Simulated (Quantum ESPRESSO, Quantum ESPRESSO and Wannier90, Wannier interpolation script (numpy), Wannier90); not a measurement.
## Pt: Hall response at cheaper and tighter settings

Cheaper and tighter settings are run for Pt. Which results move, and what do they cost?

Program: Quantum ESPRESSO and Wannier90. Level of theory: PBE, plane waves, spinors with spin–orbit coupling; Wannier interpolation. Results are calculated unless marked as measured.

Most raw output is cut from this account.

## (1) Set-up

Symmetry: Fm-3m, No. 225, cubic system. The conventional cell has a = 3.922 Å, b = 3.922 Å, c = 3.922 Å, α = 90.00°, β = 90.00°, γ = 90.00°. Nearest to Pt lie 12 Pt at 2.77 Å.

The cell is taken from the Crystallography Open Database. 

## (2) Self-consistent run, Quantum ESPRESSO

A spin Hall current needs spin–orbit coupling here, so the states are spinors from the start. The run fixes the density and the energy scale for the windows of the Wannier step.

scf.in

```
&control
  calculation = 'scf', prefix = 'w', outdir = './tmp', pseudo_dir = './pseudo'
/
&system
  ibrav = 0, nat = 1, ntyp = 1
  ecutwfc = 63
  occupations = 'smearing', smearing = 'fd', degauss = 0.003675
  nbnd = 29
  noncolin = .true., lspinorb = .true.
/
&electrons
  conv_thr = 1e-09, mixing_beta = 0.4, mixing_mode = 'plain', electron_maxstep = 100
/
CELL_PARAMETERS angstrom
 0.00000000 1.96090000 1.96090000
 1.96090000 0.00000000 1.96090000
 1.96090000 1.96090000 0.00000000
ATOMIC_SPECIES
 Pt 1.0 Pt.upf
ATOMIC_POSITIONS crystal
 Pt 0.00000000 0.00000000 0.00000000
K_POINTS automatic
 7 7 7 0 0 0
```

Command:

```bash
> OMP_NUM_THREADS=1 mpirun -n 8 pw.x -nk 8 -in scf.in > scf.out
```

Elapsed: 3.3 s, on 8 MPI ranks of Arm Neoverse V2, shared host.

Read from the output:

| Quantity | Value |
| --- | --- |
| Fermi energy | 23.75 eV |

The run, held to time reversal, converged; its Fermi energy lies at 23.75 eV on this program's zero.

## (3) States on the Wannier mesh

This interface needs every point of a uniform mesh, without symmetry, and many empty states for the outer window.

nscf.in

```
&control
  calculation = 'nscf', prefix = 'w', outdir = './tmp', pseudo_dir = './pseudo', verbosity = 'low'
/
&system
  ibrav = 0, nat = 1, ntyp = 1
  ecutwfc = 63
  occupations = 'smearing', smearing = 'fd', degauss = 0.003675
  nbnd = 46
  noncolin = .true., lspinorb = .true.
  nosym = .true., noinv = .true.
/
&electrons
  conv_thr = 1e-09, mixing_beta = 0.4, mixing_mode = 'plain', electron_maxstep = 100, diago_full_acc = .true.
/
CELL_PARAMETERS angstrom
 0.00000000 1.96090000 1.96090000
 1.96090000 0.00000000 1.96090000
 1.96090000 1.96090000 0.00000000
ATOMIC_SPECIES
 Pt 1.0 Pt.upf
ATOMIC_POSITIONS crystal
 Pt 0.00000000 0.00000000 0.00000000
K_POINTS crystal
125
 0.0000000000 0.0000000000 0.0000000000 0.00800000
 0.0000000000 0.0000000000 0.2000000000 0.00800000
 0.0000000000 0.0000000000 0.4000000000 0.00800000
 ... (the rest of the uniform mesh)
```

Command:

```bash
> OMP_NUM_THREADS=1 mpirun -n 8 pw.x -nk 8 -in nscf.in > nscf.out
```

Run time: 18 s. Hardware: 8 MPI ranks.

## (4) Overlaps, projections and spin matrices

Overlaps between neighbouring points give spreads and the position operator; the spin matrices serve the spin current.

pw2wan.in

```
&inputpp
  outdir = './tmp', prefix = 'w', seedname = 'w'
  write_mmn = .true., write_amn = .true., write_spn = .true., spn_formatted = .true.
/
```

Command:

```bash
> OMP_NUM_THREADS=1 mpirun -n 8 pw2wannier90.x -in pw2wan.in > pw2wannier90.out
```

The job ended after 6.3 s (8 MPI ranks; 49 s of CPU time).

## (5) Wannier90

The subspace is chosen for smoothness across the zone with the frozen states kept; with no localisation steps the functions are the projections of the trial orbitals on that subspace.

w.win

```
num_wann = 18
num_bands = 38
exclude_bands = 1-8
dis_win_max = 64.79
dis_froz_max = 25.75
dis_num_iter = 100
dis_conv_tol = 1e-7
dis_mix_ratio = 0.8
num_iter = 0
conv_tol = 1e-6
conv_window = 4
num_print_cycles = 50
guiding_centres = true
spinors = true
spn_formatted = true
write_u_matrices = true
begin projections
f=0.000000,0.000000,0.000000:s;p;d
end projections
begin unit_cell_cart
ang
 0.00000000 1.96090000 1.96090000
 1.96090000 0.00000000 1.96090000
 1.96090000 1.96090000 0.00000000
end unit_cell_cart
begin atoms_frac
Pt 0.00000000 0.00000000 0.00000000
end atoms_frac
mp_grid = 5 5 5
begin kpoints
 0.0000000000 0.0000000000 0.0000000000
 0.0000000000 0.0000000000 0.2000000000
 0.0000000000 0.0000000000 0.4000000000
 ... (the rest of the uniform mesh)
end kpoints
```

Command:

```bash
> OMP_NUM_THREADS=1 mpirun -n 8 wannier90.x w > wannier90.out
```

Read from the output:

* gauge-invariant spread: 13.73 Å²
* diagonal spread: 0.002131 Å²
* off-diagonal spread: 9.777 Å²
* total spread: 23.51 Å²

Interpolated by postw90 (geninterp) along a path through the zone, the model misses the run's bands near the Fermi energy by 32 meV r.m.s. (277 meV at most).

## (6) Berry-phase sums

Now the model is summed over the zone. Several meshes show the convergence; the finer ones use the symmetry of the state to skip equivalent points.

A script takes Wannier90's subspace and gauge as they are, with no iterations of its own, and reads the exact spin matrices. Pairs of states closer than 0.02 eV are damped in the spin and orbital sums (the key broadening serves the optics alone). Meshes are rounded to multiples of the Wannier mesh, and the results are averaged over the point group, which imposes its zeros and equalities. The key l_leaves_out drops the listed p shells from the orbital operator. 

berry.in

```
seed = w
model = wannier90
reduce_mesh = true
fermi_energy = 23.74728
temperature = 300
threads = 8
electrons = 10
meshes = 45 45 45  90 90 90  140 140 140
outer_window = 13.18 64.79
frozen_window = 13.18 25.75
l_leaves_out = 2  # p shells of the metals
broadening = 0.1
```

Command:

```bash
> python berry.py berry.in
```

Wall time 15 s (8 threads); peak memory 0.19 GiB.

Counting electrons on the dense mesh moves the Fermi energy by -54 meV from the typed one; the mesh and smearing of the self-consistent run and the miss of the model all enter. All sums of the script use the moved value.

The model follows the run's bands within 1.5 eV of the Fermi energy to 32 meV r.m.s. and 277 meV at worst, inside the 50 and 400 meV that were set as limits.

On the meshes from coarse to fine the spin Hall component z:xy at 300 K reads 2158, 2160 and 2160 (hbar/e) S/cm. The last step changes it by under 1 %, so at the Fermi energy the sum has settled for this model.

T = 300 K, mesh [140, 140, 140]. Spin Hall conductivity, z:xy = x:yz = y:zx against shift of the Fermi energy, zero at the neutral filling:

| shift of the Fermi energy (eV) | spin Hall conductivity, z:xy = x:yz = y:zx ((hbar/e) S/cm) |
| --- | --- |
| -1.50 | -475 |
| -1.40 | -282 |
| -1.30 | -160 |
| -1.20 | -50.5 |
| -1.10 | 62.8 |
| -1.00 | 186 |
| -0.90 | 319 |
| -0.80 | 432 |
| -0.65 | 627 |
| -0.55 | 771 |
| -0.45 | 922 |
| -0.35 | 1115 |
| -0.25 | 1409 |
| -0.15 | 1770 |
| -0.05 | 2069 |
| 0.00 | 2160 |
| 0.05 | 2194 |
| 0.15 | 2148 |
| 0.25 | 2031 |
| 0.35 | 1880 |
| 0.45 | 1707 |
| 0.55 | 1533 |
| 0.65 | 1364 |
| 0.80 | 1135 |
| 0.90 | 978 |
| 1.00 | 869 |
| 1.10 | 788 |
| 1.20 | 724 |
| 1.30 | 669 |
| 1.40 | 621 |
| 1.50 | 578 |

## (7) SCF on spinors, Quantum ESPRESSO

The chain is run anew with the cutoff, the self-consistent mesh, the Wannier mesh and the top of the frozen window raised together, so their effects aren't told apart.

Edit scf.in of step 2 so:

```diff
@@ -5,3 +5,3 @@
   ibrav = 0, nat = 1, ntyp = 1
-  ecutwfc = 63
+  ecutwfc = 71
   occupations = 'smearing', smearing = 'fd', degauss = 0.003675
@@ -22,2 +22,2 @@
 K_POINTS automatic
- 7 7 7 0 0 0
+ 9 9 9 0 0 0
```

Command:

```bash
> OMP_NUM_THREADS=1 mpirun -n 8 pw.x -nk 8 -in scf.in > scf.out
```

Elapsed: 5.3 s, on 8 MPI ranks; 42 s of CPU time.

Read from the output:

```yaml
fermi_energy: 23.65 eV
```

The run, held to time reversal, converged; its Fermi energy lies at 23.65 eV on this program's zero.

Against the run before, the free energy moves by -132 meV an atom.

## (8) Wannier90

Wannier90 is run for this member, with no localisation steps.

Edit w.win of step 5 so:

```diff
@@ -3,4 +3,4 @@
 exclude_bands = 1-8
-dis_win_max = 64.79
-dis_froz_max = 25.75
+dis_win_max = 64.78
+dis_froz_max = 26.65
 dis_num_iter = 100
@@ -28,7 +28,7 @@
 end atoms_frac
-mp_grid = 5 5 5
+mp_grid = 6 6 6
 begin kpoints
  0.0000000000 0.0000000000 0.0000000000
- 0.0000000000 0.0000000000 0.2000000000
- 0.0000000000 0.0000000000 0.4000000000
+ 0.0000000000 0.0000000000 0.1666666667
+ 0.0000000000 0.0000000000 0.3333333333
  ... (the rest of the uniform mesh)
```

Command:

```bash
> OMP_NUM_THREADS=1 mpirun -n 8 wannier90.x w > wannier90.out
```

Read from the output:

* gauge-invariant spread: 14.10 Å²
* diagonal spread: 0.001628 Å²
* off-diagonal spread: 10.16 Å²
* total spread: 24.26 Å²

Interpolated by postw90 (geninterp) along a path through the zone, the model misses the run's bands near the Fermi energy by 5.5 meV r.m.s. (24 meV at most).

## (9) Sums over the zone

The same sums are made on Wannier90's model.

berry.in

```
seed = w
model = wannier90
reduce_mesh = true
fermi_energy = 23.64831
temperature = 300
threads = 8
electrons = 10
meshes = 42 42 42  90 90 90  138 138 138
outer_window = 13.17 64.78
frozen_window = 13.17 26.65
l_leaves_out = 2  # p shells of the metals
broadening = 0.1
```

Command:

```bash
> python berry.py berry.in
```

The job ended after 14 s (8 threads; peak memory 0.27 GiB; 1.7 min of CPU time).

Counting electrons on the dense mesh moves the Fermi energy by +23 meV from the typed one; the mesh and smearing of the self-consistent run and the miss of the model all enter. All sums of the script use the moved value.

The model follows the run's bands within 1.5 eV of the Fermi energy to 5.5 meV r.m.s. and 24 meV at worst, inside the 50 and 400 meV that were set as limits.

On the meshes from coarse to fine the spin Hall component z:xy at 300 K reads 2162, 2162 and 2162 (hbar/e) S/cm. The last step changes it by under 1 %, so at the Fermi energy the sum has settled for this model.

## (10) Self-consistent run, Quantum ESPRESSO

Edit scf.in of step 7 so:

```diff
@@ -5,3 +5,3 @@
   ibrav = 0, nat = 1, ntyp = 1
-  ecutwfc = 71
+  ecutwfc = 84
   occupations = 'smearing', smearing = 'fd', degauss = 0.003675
@@ -22,2 +22,2 @@
 K_POINTS automatic
- 9 9 9 0 0 0
+ 12 12 12 0 0 0
```

Command:

```bash
> OMP_NUM_THREADS=1 mpirun -n 8 pw.x -nk 8 -in scf.in > scf.out
```

Run time: 7.9 s. Hardware: 8 MPI ranks; 63 s of CPU time.

This step gave:

```
Fermi energy : 23.67 eV
```

The run, held to time reversal, converged; its Fermi energy lies at 23.67 eV on this program's zero.

Against the run before, the free energy moves by -8.9 meV an atom.

## (11) Wannier90

Edit w.win of step 8 so:

```diff
@@ -4,3 +4,3 @@
 dis_win_max = 64.78
-dis_froz_max = 26.65
+dis_froz_max = 27.67
 dis_num_iter = 100
@@ -28,7 +28,7 @@
 end atoms_frac
-mp_grid = 6 6 6
+mp_grid = 7 7 7
 begin kpoints
  0.0000000000 0.0000000000 0.0000000000
- 0.0000000000 0.0000000000 0.1666666667
- 0.0000000000 0.0000000000 0.3333333333
+ 0.0000000000 0.0000000000 0.1428571429
+ 0.0000000000 0.0000000000 0.2857142857
  ... (the rest of the uniform mesh)
```

Command:

```bash
> OMP_NUM_THREADS=1 mpirun -n 8 wannier90.x w > wannier90.out
```

Numbers from this step:

| Quantity | Value |
| --- | --- |
| gauge-invariant spread | 14.56 Å² |
| diagonal spread | 0.002132 Å² |
| off-diagonal spread | 10.59 Å² |
| total spread | 25.15 Å² |

Interpolated by postw90 (geninterp) along a path through the zone, the model misses the run's bands near the Fermi energy by 12 meV r.m.s. (69 meV at most).

## (12) Interpolation on dense meshes

berry.in

```
seed = w
model = wannier90
reduce_mesh = true
fermi_energy = 23.67103
temperature = 300
threads = 8
electrons = 10
meshes = 42 42 42  91 91 91  140 140 140
outer_window = 13.17 64.78
frozen_window = 13.17 27.67
l_leaves_out = 2  # p shells of the metals
broadening = 0.1
```

Command:

```bash
> python berry.py berry.in
```

The job ended after 15 s (8 threads; peak memory 0.4 GiB; 1.7 min of CPU time).

The model follows the run's bands within 1.5 eV of the Fermi energy to 12 meV r.m.s. and 69 meV at worst, inside the 50 and 400 meV that were set as limits.

On the meshes from coarse to fine the spin Hall component z:xy at 300 K reads 2166, 2166 and 2165 (hbar/e) S/cm. The last step changes it by under 1 %, so at the Fermi energy the sum has settled for this model.

## (13) Trends

| run | spin Hall conductivity ((hbar/e) S/cm) | miss along the path near the Fermi energy, r.m.s. (eV) |
| --- | --- | --- |
| 857.2 eV, SCF 7×7×7, Wannier 5×5×5 | 2160 | 0.0318 |
| 966 eV, SCF 9×9×9, Wannier 6×6×6 | 2162 | 0.0055 |
| 1142.9 eV, SCF 12×12×12, Wannier 7×7×7 | 2165 | 0.0115 |

The runs together, line z:xy. The spin Hall conductivity, z:xy by shift of the Fermi energy, zero at the neutral filling; values in (hbar/e) S/cm:

| shift of the Fermi energy (eV) | 857.2 eV, SCF 7×7×7, Wannier 5×5×5 | 966 eV, SCF 9×9×9, Wannier 6×6×6 | 1142.9 eV, SCF 12×12×12, Wannier 7×7×7 |
| --- | --- | --- | --- |
| -1.50 | -475 | -423 | -410 |
| -1.35 | -217 | -166 | -147 |
| -1.20 | -50.5 | 5.3 | 24.6 |
| -1.05 | 123 | 187 | 204 |
| -0.95 | 252 | 306 | 315 |
| -0.80 | 432 | 462 | 465 |
| -0.65 | 627 | 657 | 664 |
| -0.50 | 844 | 865 | 871 |
| -0.35 | 1115 | 1114 | 1127 |
| -0.20 | 1590 | 1593 | 1610 |
| -0.05 | 2069 | 2081 | 2089 |
| 0.00 | 2160 | 2162 | 2165 |
| 0.05 | 2194 | 2186 | 2186 |
| 0.20 | 2095 | 2081 | 2080 |
| 0.35 | 1880 | 1865 | 1866 |
| 0.50 | 1619 | 1610 | 1613 |
| 0.65 | 1364 | 1367 | 1372 |
| 0.80 | 1135 | 1148 | 1154 |
| 0.95 | 920 | 932 | 940 |
| 1.05 | 826 | 834 | 839 |
| 1.20 | 724 | 731 | 735 |
| 1.35 | 644 | 651 | 656 |
| 1.50 | 578 | 587 | 590 |

## (14) Results

* spin Hall conductivity z:xy, 857.2 eV, SCF 7×7×7, Wannier 5×5×5: 2160 (hbar/e) S/cm
* spin Hall conductivity z:xy, 966 eV, SCF 9×9×9, Wannier 6×6×6: 2162 (hbar/e) S/cm
* spin Hall conductivity z:xy, 1142.9 eV, SCF 12×12×12, Wannier 7×7×7: 2165 (hbar/e) S/cm

**Reading.** From the first to the last of the runs compared the spin Hall conductivity goes from 2160 to 2165 (hbar/e) S/cm; the last two runs agree within 1 %. Only the intrinsic part is computed; wherever there are carriers, scattering adds side-jump and skew parts of either sign.

[Logs and program files are shortened in this print: banners, set-up blocks, solver, clock and traceback lines can be left out without a mark of their own.]

[Logs are printed without paths, hosts, clocks, repeated set-up lines and the standing remarks that a program may print on its own settings, such as how far it seeks lower states.]

[Hosts, paths, dates, database ids (printed as entryN), source tags and the programs' standing remarks are cut or masked in the printed files.]

[Where a cell is said to come from a database of computed structures, the database is the Materials Project.]

[Lattice constants of own cells that a recipe calls measured were typed without a cited source.]

[This study's Quantum ESPRESSO runs used version 7.5.]
